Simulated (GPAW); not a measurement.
# How PbS (Galena) absorbs and reflects light, part 2 of 2

Aim: the dielectric function of PbS (Galena), and the optical constants that follow from it. The cell comes from an older database entry, whose edges can differ from later determinations, mostly by under a per cent.

GPAW 26.7.0; DFT, LDA, plane-wave PAW (GPAW data sets), scalar-relativistic, RPA, optical limit.

So far. Step 2 (Ground state): There is a gap, 0.87 eV on this mesh (points off the mesh can give less), so no carriers' term is needed.

The database entry behind the starting cell differs from later determinations by our own check (about 0.1 % short), so it need not match the best structure at ambient conditions.

### 4. Dielectric function, RPA

Transitions between filled and empty bands, summed over the zone, give the optical response, so mesh, band count and broadening shape it.

The induced potential is part of this response.

This step: DFT, LDA, plane-wave PAW (GPAW data sets), scalar-relativistic, RPA, optical limit (GPAW 26.7.0).

df.py

```python
from gpaw.response.df import DielectricFunction

df = DielectricFunction('full.gpw', frequencies={'type': 'nonlinear', 'domega0': 0.03, 'omega2': 8},
                        ecut=50,
                        eta=0.15,
                        nbands=36,
                        txt='df.txt')
for direction in ['x']:
    df.get_dielectric_function(xc='RPA', direction=direction, filename=f'df_{direction}.csv')
```

Started as:

```
$ OMP_NUM_THREADS=1 python df.py
```

Log:

```text
Using integrator: PointIntegrator
NonLinearFrequencyDescriptor(from 0.000 to 49.462 eV, 464 points)
Nonperiodic BCs:  [False False False]
Using integrator: PointIntegrator
NonLinearFrequencyDescriptor(from 0.000 to 49.462 eV, 464 points)
Nonperiodic BCs:  [False False False]

Calculating chi0 body with:
    Ground state adapter containing:
    Number of spins: 1
    Number of kpoints: 1000
    Number of irreducible kpoints: 47
    Number of completely occupied states: 10
    Number of partially occupied states: 10

    Linear response parametrization:
    q_c: [0.0, 0.0, 0.0]
    Number of frequency points: 464
    Planewave cutoff: 50.0
    Number of bands: 36
    Number of planewaves: 51
    Broadening (eta): 0.15

Integrating chi0 body.

Symmetries of q_c:
    Direct symmetries (Uq -> q): 48
    Indirect symmetries (TUq -> q): 0
In total 48 allowed symmetries.

47 groups of equivalent kpoints. 95.3% reduction.

Integral kind: spectral function

Calculating chi0 optical extensions with:
    Ground state adapter containing:
    Number of spins: 1
    Number of kpoints: 1000
    Number of irreducible kpoints: 47
    Number of completely occupied states: 10
    Number of partially occupied states: 10

    Linear response parametrization:
    Number of frequency points: 464
    Planewave cutoff: 50.0
    Number of bands: 36
    Number of planewaves: 51
    Broadening (eta): 0.15
Integrating chi0 head and wings.

Symmetries of q_c:
    Direct symmetries (Uq -> q): 48
    Indirect symmetries (TUq -> q): 0
In total 48 allowed symmetries.

47 groups of equivalent kpoints. 95.3% reduction.

Integral kind: spectral function wings
```

Run time: 10 s. Hardware: 1 thread of Arm Neoverse V2, shared host; peak memory 0.28 GiB.

Read-outs, printed or worked out from the files:

```
electronic dielectric constant ε∞, mean over x, y and z (by symmetry where fewer were run) : 33.32
```

Some rows of df_x.csv (energy; Re and Im without local fields; Re and Im with them):

```text
0.000000, 34.965371, 0.000000, 33.317276, 0.000000
0.460735, 16.219345, 3.565669, 14.731861, 3.516662
0.943989, 21.914645, 3.141393, 20.185025, 2.958287
1.451455, 23.105247, 6.996714, 21.148901, 6.486917
1.984998, 25.371991, 15.739787, 23.106838, 14.403357
2.546682, 16.256217, 37.626571, 16.187722, 33.759397
3.138794, -4.618925, 16.589683, -4.788657, 15.751687
3.763875, -6.157419, 22.187829, -4.170889, 20.506816
4.424758, -6.373875, 6.547369, -6.436157, 6.197835
5.124608, -3.985213, 5.223446, -3.851702, 4.963423
5.866977, -2.730924, 3.378312, -2.893647, 3.159559
6.655862, -1.074138, 2.997105, -1.409979, 2.527202
7.495775, -0.814872, 2.829927, -1.113243, 2.217583
8.391833, -0.630385, 3.738982, -0.402764, 2.543889
9.349861, -1.036772, 2.686628, -0.689671, 1.854775
10.376517, -1.022925, 2.275918, -0.380688, 1.566931
11.479449, -1.018521, 1.343139, -0.480153, 1.155503
12.667487, -0.973217, 1.071538, -0.213380, 1.175881
13.950874, -0.543487, 0.487609, -0.391290, 0.602424
```

The Im ε, E ∥ x has structure finer than the step of the table below, so its rows give means over 0.5 eV, whole bins alone (the curve runs from 0 to 14.0 eV). Peaks (eV: height): 0.18: 14.0, 2.62: 35.7, 3.76: 20.5.

Sum at mesh points, not converged in k; values under the direct gap are tails of Lorentzian lines. The Im ε, E ∥ x by photon energy; means over each step:

```
photon energy (eV)  Im ε, E ∥ x
               0.5         4.34
               1.0         4.23
               1.5         7.43
               2.0         13.9
               2.5         29.3
               3.0         21.7
               3.5         16.6
               4.0         13.5
               4.5         5.86
               5.0         4.91
               5.5         3.96
               6.0         2.94
               6.5         2.53
               7.0         2.61
               7.5         2.26
               8.0         2.03
               8.5         2.45
               9.0         2.06
               9.5         1.87
              10.0         1.58
              10.5         1.54
              11.0         1.33
              11.5         1.20
              12.0         1.26
              12.5         1.22
              13.0         1.25
              13.5        0.847
```

Sum at mesh points, not converged in k. Reflectivity at normal incidence, E ∥ x against photon energy; read off at these points:

```
photon energy (eV)  reflectivity at normal incidence, E ∥ x (%)
              0.00                                         49.7
              0.50                                         35.6
              1.00                                         41.5
              1.50                                         43.2
              2.00                                         47.7
              2.50                                         56.6
              2.78                                         61.1
              3.00                                         60.4
              3.50                                         50.5
              4.00                                         68.6
              4.07                                         69.5
              4.50                                         62.0
              5.00                                         51.5
              5.50                                         49.5
              6.00                                         50.3
              6.50                                         40.1
              7.00                                         32.3
              7.32                                         37.7
              7.50                                         35.5
              8.00                                         26.6
              8.50                                         29.0
              8.64                                         32.2
              9.00                                         30.0
              9.50                                         27.9
             10.00                                         30.2
             10.50                                         26.4
             10.74                                         30.4
             11.00                                         22.7
             11.50                                         28.4
             12.00                                         19.8
             12.50                                         22.7
             13.00                                         25.3
             13.50                                         31.0
```

The loss function −Im 1/ε at q → 0, E ∥ x has structure finer than the step of the table below, so its rows give means over 0.25 eV, whole bins alone (the curve runs from 0 to 14.0 eV). Peaks (eV: height): 8.026: 0.503, 11.710: 0.914.

Sum at mesh points, not converged in k; values under the direct gap are tails of Lorentzian lines. Loss function −Im 1/ε at q → 0, E ∥ x against energy loss; means over each step:

```
energy loss (eV)  loss function −Im 1/ε at q → 0, E ∥ x
            0.25                                 0.0244
            0.50                                 0.0137
            0.75                                0.00613
            1.00                                0.00905
            1.25                                 0.0152
            1.50                                 0.0146
            1.75                                 0.0174
            2.00                                 0.0202
            2.25                                 0.0211
            2.50                                 0.0229
            2.75                                 0.0311
            3.00                                 0.0445
            3.25                                 0.0654
            3.50                                 0.0622
            3.75                                 0.0487
            4.00                                 0.0446
            4.25                                 0.0624
            4.50                                 0.0836
            4.75                                  0.114
            5.00                                  0.130
            5.25                                  0.134
            5.50                                  0.162
            5.75                                  0.162
            6.00                                  0.196
            6.25                                  0.243
            6.50                                  0.288
            6.75                                  0.322
            7.00                                  0.336
            7.25                                  0.310
            7.50                                  0.357
            7.75                                  0.419
            8.00                                  0.482
            8.25                                  0.421
            8.50                                  0.368
            8.75                                  0.404
            9.00                                  0.431
            9.25                                  0.456
            9.50                                  0.488
            9.75                                  0.480
           10.00                                  0.546
           10.25                                  0.613
           10.50                                  0.575
           10.75                                  0.638
           11.00                                  0.730
           11.25                                  0.649
           11.50                                  0.768
           11.75                                  0.881
           12.00                                  0.772
           12.25                                  0.751
           12.50                                  0.797
           12.75                                  0.804
           13.00                                  0.687
           13.25                                  0.770
           13.50                                  0.952
           13.75                                   1.02
```

The Im ε, E ∥ x has structure finer than the step of the table below, so its rows give means over 0.5 eV, whole bins alone (the curve runs from 0 to 14.0 eV). Peaks (eV: height): without local fields 0.18: 14.2, 2.62: 39.0, 3.72: 22.3; with local fields 0.18: 14.0, 2.62: 35.7, 3.76: 20.5.

Sum at mesh points, not converged in k; values under the direct gap are tails of Lorentzian lines. Im ε, E ∥ x against photon energy; means over each step:

```
photon energy (eV)  without local fields  with local fields
               0.5                  4.40               4.34
               1.0                  4.47               4.23
               1.5                  7.98               7.43
               2.0                  15.2               13.9
               2.5                  32.5               29.3
               3.0                  22.8               21.7
               3.5                  18.4               16.6
               4.0                  13.7               13.5
               4.5                  6.22               5.86
               5.0                  5.32               4.91
               5.5                  4.29               3.96
               6.0                  3.21               2.94
               6.5                  2.96               2.53
               7.0                  3.26               2.61
               7.5                  2.89               2.26
               8.0                  3.01               2.03
               8.5                  3.46               2.45
               9.0                  2.89               2.06
               9.5                  2.66               1.87
              10.0                  2.19               1.58
              10.5                  2.08               1.54
              11.0                  1.83               1.33
              11.5                  1.46               1.20
              12.0                  1.53               1.26
              12.5                  1.18               1.22
              13.0                 0.870               1.25
              13.5                 0.675              0.847
```

At chosen wavelengths:

```
wavelength (nm)     n      k  R (%)     1/α
           1550  4.31  0.233   38.9  528 nm
            800  4.70  0.877   43.5   73 nm
            633  5.01  1.355   47.2   37 nm
            405  2.63  3.579   59.5  9.0 nm
            365  2.78  2.866   50.6   10 nm
            308  1.58  3.726   69.2  6.6 nm
            248  1.18  2.232   51.5  8.8 nm
```

Below the direct gap, k and the depth come from the tails of the Lorentzian lines, not from transitions.

### 5. Summary of results

| Property | Result |
| --- | --- |
| electronic dielectric constant ε∞, mean over x, y and z (by symmetry where fewer were run) (RPA) | 33.3 |

In words: At this level (LDA, RPA) PbS has ε∞ = 33.3 and n = 4.31 at 1550 nm. On the mesh the gap is 0.19 eV and the least direct gap 0.19 eV. Local fields change the static value along x from 34.97 to 33.32 (-5 %). Excitons and phonon-assisted transitions are missing; LDA gaps are as a rule too small, which pulls the onset down and ε∞ up, while the missing spin-orbit coupling works the other way with such heavy atoms. Spin-orbit coupling is left out although heavy atoms are present. The gap is small and seen on the mesh alone; bands may touch between the points, and no carriers' term was added. The sum runs over mesh points 0.18 Å⁻¹ apart with no interpolation, so peaks are partly noise of the mesh; over so small a direct gap single mesh points weigh heavily, so ε∞, n and their changes from run to run can be far off. Besides steps told in other documents, this task had 6 runs with a known fault of program or setting; those not told in a step above aren't shown.

[Machine, clock and banner lines and Python warnings are left out of the logs.]

[Logs are printed without paths, hosts, clocks, repeated set-up lines and the standing remarks that a program may print on its own settings, such as how far it seeks lower states.]

[Hosts, paths, dates, database ids (printed as entryN), source tags and the programs' standing remarks are cut or masked in the printed files.]
